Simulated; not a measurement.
**Lattice dynamics of KThCuS3 (Cmcm)**

Aim: the vibrations of KThCuS3 (Cmcm), their spectra, and whether the structure is stable.

Calculated with an electronic-structure code; DFT PBEsol, scalar-relativistic, plane waves, PAW.

Report form: the programs' logs are mostly left out.

## 1. Starting point

Symmetry: Cmcm, No. 63, orthorhombic system. Conventional cell: a = 4.076 Å, b = 13.864 Å, c = 10.541 Å, α = 90.00°, β = 90.00°, γ = 90.00°. K has 8 S at 3.20 to 3.70 Å and 2 Cu at 3.71 Å nearest. Nearest to Th lie 6 S at 2.78 to 2.79 Å. Cu has 4 S at 2.33 to 2.46 Å nearest. S has 2 Cu at 2.46 Å and 2 Th at 2.79 Å and 2 K at 3.20 Å nearest. Nearest to S lie 1 Cu at 2.33 Å and 2 Th at 2.78 Å and 3 K at 3.34 to 3.70 Å. Farther neighbours and most contacts between anions are not listed.

## 2. Relaxation

The volume is held at the value of the starting cell, while the atoms and the shape relax as far as symmetry allows.

input.yaml reads:

```yaml
crystal:
  lattice:
    - [2.03815, -6.932, 0.0]
    - [2.03815, 6.932, 0.0]
    - [0.0, 0.0, 10.541]
  atoms:
    - { symbol: K, position: [0.2568, 0.7432, 0.75] }
    - { symbol: K, position: [0.7432, 0.2568, 0.25] }
    - { symbol: Th, position: [0.0, 0.0, 0.5] }
    - { symbol: Th, position: [0.0, 0.0, 0.0] }
    - { symbol: Cu, position: [0.46664, 0.53336, 0.25] }
    - { symbol: Cu, position: [0.53336, 0.46664, 0.75] }
    - { symbol: S, position: [0.0655, 0.9345, 0.25] }
    - { symbol: S, position: [0.9345, 0.0655, 0.75] }
    - { symbol: S, position: [0.37281, 0.62719, 0.4339] }
    - { symbol: S, position: [0.62719, 0.37281, 0.9339] }
    - { symbol: S, position: [0.62719, 0.37281, 0.5661] }
    - { symbol: S, position: [0.37281, 0.62719, 0.0661] }
kpoints:
  mp_grid: { grid: [6, 6, 4] }
hamiltonian:
  xc: pbesol
scf:
  occupations: { method: gaussian, width: 0.02 }
output:
  forces: true
  stress: true
  eigenvalues: true
relax:
  adjacent_minimum: "off"
  f_tol: 0.005
  max_steps: 80
  cell: { stress_tol: 0.05, fix: [volume] }
```

The run is started by

```sh
dft run input.yaml --threads 16 --pin off --max-ram 61440MiB --backend cuda --events-out ev --progress --plain --runs-dir out
```

Wall time 7.7 s (1 × NVIDIA GB200 with 16 threads of Arm Neoverse V2, shared host); peak memory 1.2 GiB.

Relaxation path:

```csv
step,energy less that of the first step (eV),largest force component (eV/Å),pressure (GPa),volume (Å³)
1,0.0000,0.3569,-2.05,297.86
2,-0.0205,0.3116,-0.05,297.86
3,-0.0658,0.0620,-0.61,297.86
4,-0.0701,0.0392,-0.67,297.86
5,-0.0718,0.0106,-0.66,297.86
6,-0.0720,0.0021,-0.62,297.86
7,-0.0720,0.0021,-0.62,297.86
```

The log counts 1 steps on a newly chosen plane-wave basis, not all of them marked here; energy and pressure can jump at such steps.

The run keeps the 8 symmetry operations that it works with, so distortions that break them were not tested.

```csv
"conventional cell, symmetrised",before,after,change
a (Å),4.076,4.045,-0.8 %
b (Å),13.864,14.043,+1.3 %
c (Å),10.541,10.488,-0.5 %
volume (Å³/atom),24.82,24.82,+0.0 %
```

The atoms that moved most (Å, as changes of fractional coordinates times the final cell):

```csv
atom,dx,dy,dz,length
S10,0.000,0.059,-0.061,0.084
S12,0.000,-0.059,0.061,0.084
S11,0.000,0.059,0.061,0.084
S9,0.000,-0.059,-0.061,0.084
Cu6,0.000,0.079,0.000,0.079
Cu5,0.000,-0.079,0.000,0.079
K1,0.000,0.030,0.000,0.030
K2,0.000,-0.030,0.000,0.030
```

The relaxed structure:

```cif
data_structure
_symmetry_space_group_name_H-M 'P 1'
_symmetry_Int_Tables_number 1
_cell_length_a 7.3070
_cell_length_b 7.3070
_cell_length_c 10.4875
_cell_angle_alpha 90.000
_cell_angle_beta 90.000
_cell_angle_gamma 147.864
_cell_volume 297.86
loop_
_atom_site_label
_atom_site_type_symbol
_atom_site_fract_x
_atom_site_fract_y
_atom_site_fract_z
_atom_site_occupancy
K1 K 0.25466 0.74534 0.75000 1
K2 K 0.74534 0.25466 0.25000 1
Th3 Th 0.00000 0.00000 0.50000 1
Th4 Th 0.00000 0.00000 0.00000 1
Cu5 Cu 0.47229 0.52771 0.25000 1
Cu6 Cu 0.52771 0.47229 0.75000 1
S7 S 0.06517 0.93483 0.25000 1
S8 S 0.93483 0.06517 0.75000 1
S9 S 0.37698 0.62302 0.42810 1
S10 S 0.62302 0.37698 0.92810 1
S11 S 0.62302 0.37698 0.57190 1
S12 S 0.37698 0.62302 0.07190 1
```

This step gave:

* pressure: -0.6213 GPa
* gap on the k-mesh: 1.925 eV
* volume per atom: 24.82 Å³
* direct gap on mesh: 1.953 eV

In this step the volume went from 24.82 to 24.82 Å³/atom.

## 3. Tight relaxation

At the same fixed volume the relaxation is repeated with tight tolerances, on the k mesh and occupations of the phonon run that follows.

input.yaml reads:

```yaml
crystal:
  lattice:
    - [2.0224074897, -7.0215851181, 0.0]
    - [2.0224074897, 7.0215851181, 0.0]
    - [0.0, 0.0, 10.4875170717]
  atoms:
    - { symbol: K, position: [0.2546603436, 0.7453396564, 0.75] }
    - { symbol: K, position: [0.7453396564, 0.2546603436, 0.25] }
    - { symbol: Th, position: [0.0, 0.0, 0.5] }
    - { symbol: Th, position: [0.0, 0.0, 0.0] }
    - { symbol: Cu, position: [0.4722886997, 0.5277113003, 0.25] }
    - { symbol: Cu, position: [0.5277113003, 0.4722886997, 0.75] }
    - { symbol: S, position: [0.065165557, 0.934834443, 0.25] }
    - { symbol: S, position: [0.934834443, 0.065165557, 0.75] }
    - { symbol: S, position: [0.3769813789, 0.6230186211, 0.4280983705] }
    - { symbol: S, position: [0.6230186211, 0.3769813789, 0.9280983705] }
    - { symbol: S, position: [0.6230186211, 0.3769813789, 0.5719016295] }
    - { symbol: S, position: [0.3769813789, 0.6230186211, 0.0719016295] }
kpoints:
  mp_grid: { grid: [8, 8, 4] }
hamiltonian:
  xc: pbesol
scf:
  occupations: { method: fixed }
output:
  forces: true
  stress: true
  eigenvalues: true
relax:
  adjacent_minimum: "off"
  f_tol: 0.001
  max_steps: 60
  cell: { stress_tol: 0.01, fix: [volume] }
```

The job ended after 8.2 s (1 × NVIDIA GB200 with 16 threads; peak memory 1.3 GiB).

Little changed from the start: no atom moved by 0.005 Å and no cell edge by 0.1 %.

This step gave:

```
pressure           : -0.6284 GPa
gap on the k-mesh  : 1.924 eV
direct gap on mesh : 1.952 eV
```

The largest force component left is 0.81 meV/Å. The volume is held at 24.82 Å³/atom, so a pressure of -0.63 GPa remains at this level.

## 4. Zone-centre response

The zone centre comes first: it holds the modes that light can see, as far as symmetry allows. The response to a homogeneous field gives the Born charges and the dielectric tensor.

input.yaml reads:

```yaml
crystal:
  lattice:
    - [2.0222106056, -7.0215651586, 0.0]
    - [2.0222106056, 7.0215651586, 0.0]
    - [0.0, 0.0, 10.4885679596]
  atoms:
    - { symbol: K, position: [0.2546670855, 0.7453329145, 0.75] }
    - { symbol: K, position: [0.7453329145, 0.2546670855, 0.25] }
    - { symbol: Th, position: [0.0, 0.0, 0.5] }
    - { symbol: Th, position: [0.0, 0.0, 0.0] }
    - { symbol: Cu, position: [0.4722425519, 0.5277574481, 0.25] }
    - { symbol: Cu, position: [0.5277574481, 0.4722425519, 0.75] }
    - { symbol: S, position: [0.0651406671, 0.9348593329, 0.25] }
    - { symbol: S, position: [0.9348593329, 0.0651406671, 0.75] }
    - { symbol: S, position: [0.3769495091, 0.6230504909, 0.4280964156] }
    - { symbol: S, position: [0.6230504909, 0.3769495091, 0.9280964156] }
    - { symbol: S, position: [0.6230504909, 0.3769495091, 0.5719035844] }
    - { symbol: S, position: [0.3769495091, 0.6230504909, 0.0719035844] }
kpoints:
  mp_grid: { grid: [8, 8, 4] }
hamiltonian:
  xc: pbesol
scf:
  occupations: { method: fixed }
output:
  eigenvalues: true
phonons:
  method: dfpt
  dielectric: true
  rigid_motions: translations
```

Run time: 45 s. Hardware: 1 × NVIDIA GB200 with 16 threads; peak memory 12 GiB; 6.3 min of CPU time.

Numbers from this step:

```yaml
sum_rule_residual_before_enforcement: 8.21e-5 eV/Å²
miss_of_the_charge_sum_rule: 0.01884 e
estimated_error_of_the_dielectric_tensor: 0.02898
estimated_error_of_the_born_charges: 0.03695 e
point_group: mmm
highest_optical_mode_at_the_zone_centre_no_lo_to_term: 329.0 cm⁻¹
lowest_optical_zone_centre_mode: 45.44 cm⁻¹
mean_high_frequency_dielectric_constant: 5.663
largest_born_charge_third_of_the_trace: 4.678 e
mean_static_dielectric_constant: 12.29
top_of_the_zone_centre_spectrum_with_the_field: 329.0 cm⁻¹
```

Without the LO-TO term. Patterns of degenerate modes are one choice out of their space. The 30 lowest of 36 modes. The modes at Γ (shares of kinetic energy by element, %):

```csv
mode,frequency (cm⁻¹),symmetry,K %,Th %,Cu %,S %
1,0.0,acoustic,9,54,15,22
2,0.0,acoustic,9,54,15,22
3,0.0,acoustic,9,54,15,22
4,45.4,B1u,19,66,0,15
5,56.7,Au,0,85,0,15
6,70.2,Ag,12,0,62,26
7,73.2,B1u,72,19,3,6
8,73.6,B3g,93,0,3,4
9,74.0,B1g,32,0,59,9
10,83.9,B3u,10,26,60,5
11,87.3,B2u,1,26,54,20
12,88.9,B3u,79,2,19,0
13,89.0,B1g,66,0,33,0
14,109.9,Ag,88,0,9,3
15,113.2,B1u,0,31,46,22
16,113.8,B2u,89,7,0,3
17,114.5,B3g,6,0,68,26
18,123.2,B2u,1,83,10,6
19,185.5,B1g,2,0,7,91
20,188.0,B3u,2,9,6,82
21,207.5,Au,0,15,0,85
22,216.2,B3u,0,9,0,90
23,216.4,Ag,0,0,24,76
24,220.0,B1u,0,13,19,68
25,227.0,B3g,1,0,14,85
26,228.3,B2g,0,0,0,100
27,232.4,B2u,0,9,9,82
28,234.0,B1g,0,0,0,100
29,245.7,Ag,0,0,1,98
30,253.2,B2u,0,9,6,85
```

Displacements in mode 4 (45.4 cm⁻¹), the largest set to 1:
```
K1   0.00  0.00  1.00
K2   0.00  0.00  1.00
Th3  0.00 -0.75 -0.16
Th4  0.00  0.75 -0.16
Cu5  0.00  0.00 -0.08
Cu6  0.00  0.00 -0.08
S7   0.00  0.00 -0.39
S8   0.00  0.00 -0.39
S9   0.00 -0.58  0.26
S10  0.00  0.58  0.26
S11  0.00 -0.58  0.26
S12  0.00  0.58  0.26
```

Displacements in mode 7 (73.2 cm⁻¹), the largest set to 1:
```
K1   0.00  0.00  1.00
K2   0.00  0.00  1.00
Th3  0.00  0.20 -0.07
Th4  0.00 -0.20 -0.07
Cu5  0.00  0.00 -0.15
Cu6  0.00  0.00 -0.15
S7   0.00  0.00 -0.01
S8   0.00  0.00 -0.01
S9   0.00  0.12 -0.19
S10  0.00 -0.12 -0.19
S11  0.00  0.12 -0.19
S12  0.00 -0.12 -0.19
```

Optical modes at the zone centre, without and with the macroscopic field of the longitudinal modes; each column is sorted by frequency, so a row need not hold one and the same mode. Modes with and without the field, by row:

```csv
rank among optical modes,no field (cm⁻¹),"q along (1, 0, 0) (cm⁻¹)","q along (0, 1, 0) (cm⁻¹)","q along (0, 0, 1) (cm⁻¹)"
1,45.4,45.4,45.4,45.7
2,56.7,56.7,56.7,56.7
3,70.2,70.2,70.2,70.2
4,73.2,73.2,73.2,73.6
5,73.6,73.6,73.6,74
6,74,74,74,78.6
7,83.9,84,83.9,83.9
8,87.3,87.3,88.7,87.3
9,88.9,89,88.9,88.9
10,89,90,89,89
11,109.9,109.9,109.9,109.9
12,113.2,113.2,113.2,113.8
13,113.8,113.8,114.5,114.5
14,114.5,114.5,123.2,123.2
15,123.2,123.2,137.8,127.2
16,185.5,185.5,185.5,185.5
17,188,200.8,188,188
18,207.5,207.5,207.5,207.5
19,216.2,216.4,216.2,216.2
20,216.4,220,216.4,216.4
21,220,227,220,227
22,227,228.3,227,228.3
23,228.3,232.4,228.3,232.4
24,232.4,234,234,234
25,234,245.7,235.8,236.7
26,245.7,253.2,245.7,245.7
27,253.2,257.5,254.2,253.2
28,257.5,270.1,257.5,264.6
29,270.1,272.9,272.9,270.1
30,272.9,279,279,272.9
31,279,281.8,281.8,281.8
32,281.8,290.1,293.9,323.8
33,329,329,329,329
```

Born charge (rows field, columns displacement) (e), principal values of the symmetric part by kind of site:

```csv
atom,atoms with these values,low,middle,high,mean
K1,2,1.13,1.15,1.78,1.36
Th3,2,1.88,6.00,6.16,4.68
Cu5,2,-0.11,0.23,0.42,0.18
S7,2,-3.82,-1.51,-0.96,-2.10
S9,4,-3.02,-1.91,-1.24,-2.06
```

In full for Th3:

```
 6.00  0.00  0.00
 0.00  1.91 -0.38
 0.00 -0.37  6.12
```

High-frequency dielectric tensor:

```
6.44 0.00 0.00
0.00 4.03 0.00
0.00 0.00 6.51
```

Static dielectric tensor (ions relaxed, fixed cell):

```
13.60  0.00  0.00
 0.00  7.50  0.00
 0.00  0.00 15.78
```

Transverse modes. Infrared lines, with heights relative to the strongest:

```csv
position (cm⁻¹),lines merged,relative intensity
45,1,0.3
57,1,0.0
70,1,0.0
73,1,10
74,2,0.0
84,1,0.3
87,1,2.0
89,2,2.0
110,1,0.0
113,1,26
114,2,22
123,1,0.0
186,1,0.0
188,1,100
208,1,0.0
216,2,99
220,1,75
227,1,0.0
228,1,0.0
232,1,7.0
234,1,0.0
246,1,0.0
253,1,2.7
258,1,31
270,1,31
273,1,0.0
279,1,61
282,1,0.0
329,1,0.0
```

Before it was imposed, the acoustic sum rule was missed by 8.2e-5 eV/Å² and the charge sum rule by 0.019 e. Small misses are needed for a sound result but don't prove that mesh and cutoff are converged. The lowest optical mode is real, 45.4 cm⁻¹.

## 5. Phonons on a q mesh

The mesh has a single point along some directions, so zone-edge points there are not solved. Linear response on a 4×4×1 q mesh gives force constants as far as a supercell of that size would, and the tensors from the zone-centre run are typed in so that the long-range dipole term is interpolated apart.

input.yaml, the sections that differ from step 4:

```yaml
phonons:
  method: dfpt
  qmesh: [4, 4, 1]
  temperatures: { t_max: 400, t_step: 50 }
  qpath:
    path:
      - [[0.0, 0.0, 0.0], [0.270736, 0.270736, 0.0], [0.0, 0.5, 0.0], [0.0, 0.5, 0.5], [0.270736, 0.270736, 0.5], [0.0, 0.0, 0.5], [0.0, 0.0, 0.0], [-0.5, 0.5, 0.0], [-0.270736, 0.729264, 0.0], [-0.270736, 0.729264, 0.5], [-0.5, 0.5, 0.5], [-0.5, 0.5, 0.0]]
      - [[0.0, 0.0, 0.5], [-0.5, 0.5, 0.5]]
    npoints: 10
  non_analytic_term:
    high_frequency_dielectric_tensor: [[6.4436, 0.0, 0.0], [0.0, 4.0303, 0.0], [0.0, 0.0, 6.5136]]
    born_effective_charges:
      - { species: K, tensor: [[1.1313, 0.0, 0.0], [0.0, 1.7796, 0.0], [0.0, 0.0, 1.1541]] }
      - { species: K, tensor: [[1.1313, 0.0, 0.0], [0.0, 1.7796, 0.0], [0.0, 0.0, 1.1541]] }
      - { species: Th, tensor: [[5.9984, 0.0, 0.0], [0.0, 1.9106, -0.3816], [0.0, -0.3748, 6.124]] }
      - { species: Th, tensor: [[5.9984, 0.0, 0.0], [0.0, 1.9106, 0.3816], [0.0, 0.3748, 6.124]] }
      - { species: Cu, tensor: [[0.4241, 0.0, 0.0], [0.0, 0.229, 0.0], [0.0, 0.0, -0.1086]] }
      - { species: Cu, tensor: [[0.4241, 0.0, 0.0], [0.0, 0.229, 0.0], [0.0, 0.0, -0.1086]] }
      - { species: S, tensor: [[-1.5121, 0.0, 0.0], [0.0, -0.9582, 0.0], [0.0, 0.0, -3.8185]] }
      - { species: S, tensor: [[-1.5121, 0.0, 0.0], [0.0, -0.9582, 0.0], [0.0, 0.0, -3.8185]] }
      - { species: S, tensor: [[-3.0208, 0.0, 0.0], [0.0, -1.4805, 0.1801], [0.0, 0.4598, -1.6755]] }
      - { species: S, tensor: [[-3.0208, 0.0, 0.0], [0.0, -1.4805, -0.1801], [0.0, -0.4598, -1.6755]] }
      - { species: S, tensor: [[-3.0208, 0.0, 0.0], [0.0, -1.4805, 0.1801], [0.0, 0.4598, -1.6755]] }
      - { species: S, tensor: [[-3.0208, 0.0, 0.0], [0.0, -1.4805, -0.1801], [0.0, -0.4598, -1.6755]] }
    source: "zone-centre run at this cell"
# crystal, kpoints, hamiltonian, scf, output: as in step 4
```

Wall time 60 s (1 × NVIDIA GB200 with 16 threads); peak memory 9.9 GiB.

Numbers from this step:

| Item | Value |
| --- | --- |
| sum-rule residual before enforcement | 5.49e-5 eV/Å² |
| lowest mode on the q mesh (acoustic modes at Γ apart) | -10.42 cm⁻¹ |
| highest frequency at a solved wavevector (no LO-TO term at Γ) | 329.0 cm⁻¹ |

Frequencies (cm⁻¹) solved at each irreducible wavevector; negative means imaginary. Frequencies by wavevector, by row:

```csv
q in reciprocal lattice units,star,mode 1,mode 2,mode 3,mode 4,mode 34,mode 35,mode 36
0 0 0,1,0,0,0,45.4,279,281.8,329
0 0.25 0,4,37,45.8,49.5,61.4,275.4,292.9,327.7
0 -0.5 0,2,55,55.5,59.8,60,268,292.4,326.6
0.25 0.25 0,2,55.1,55.6,59.5,60.2,267.7,292.5,326.6
0.25 -0.5 0,4,37.1,41,46.9,60.5,277.5,287.2,327.1
0.25 -0.25 0,2,-2.3,19.1,27.7,37.2,283,292.1,328.4
-0.5 -0.5 0,1,-10.4,27.8,30.9,40.5,284.7,289.9,327.6
```

Symmetry leaves 7 wavevectors to solve. The lowest mode among them, the acoustic zeros apart, lies at q = (-0.5, -0.5, 0) and is imaginary, 10.4i cm⁻¹, so the energy falls along it.

## 6. Outcome

* space group after relaxation (within 0.01 Å): Cmcm
* volume per atom: 24.8 Å³
* gap on the k-mesh: 1.92 eV
* highest optical mode at the zone centre (no LO-TO term): 329 cm⁻¹
* top of the zone-centre spectrum with the field: 329 cm⁻¹
* lowest optical zone-centre mode: 45.4 cm⁻¹
* mean high-frequency dielectric constant: 5.66
* mean static dielectric constant: 12.3
* largest Born charge (third of the trace): 4.68 e
* lowest mode on the q mesh (acoustic modes at Γ apart): -10.4 cm⁻¹
* imaginary modes on the 4×4×1 q mesh: yes

Modes are clearly imaginary (beyond 10i cm⁻¹) at 1 of the 7 irreducible wavevectors, most at q = (-0.5, -0.5, 0) (10.4i cm⁻¹), so this structure is not a minimum of the energy. Without the field, the optical modes at Γ span 45 to 329 cm⁻¹. The macroscopic field leaves the top of the zone-centre spectrum where it is. Lattice motion raises the mean dielectric constant from 5.663 to 12.29. The strongest infrared line is at 188 cm⁻¹. The q mesh is too sparse to interpolate, so only the solved wavevectors are given. The volume was held at that of the database entry and not relaxed, so the modes belong to a cell under -0.63 GPa at this level. The program warns that the interpolation holds no quadrupole term, so branches close to Γ can be off in this crystal. Spin-orbit coupling is left out, which can matter for the heavy elements here. These are harmonic frequencies at zero temperature: anharmonic shifts, linewidths and thermal expansion are left out.

[Logs are printed without paths, hosts, clocks, repeated set-up lines and the standing remarks that a program may print on its own settings, such as how far it seeks lower states.]

[Hosts, paths, dates, database ids (printed as entryN), source tags and the programs' standing remarks are cut or masked in the printed files.]
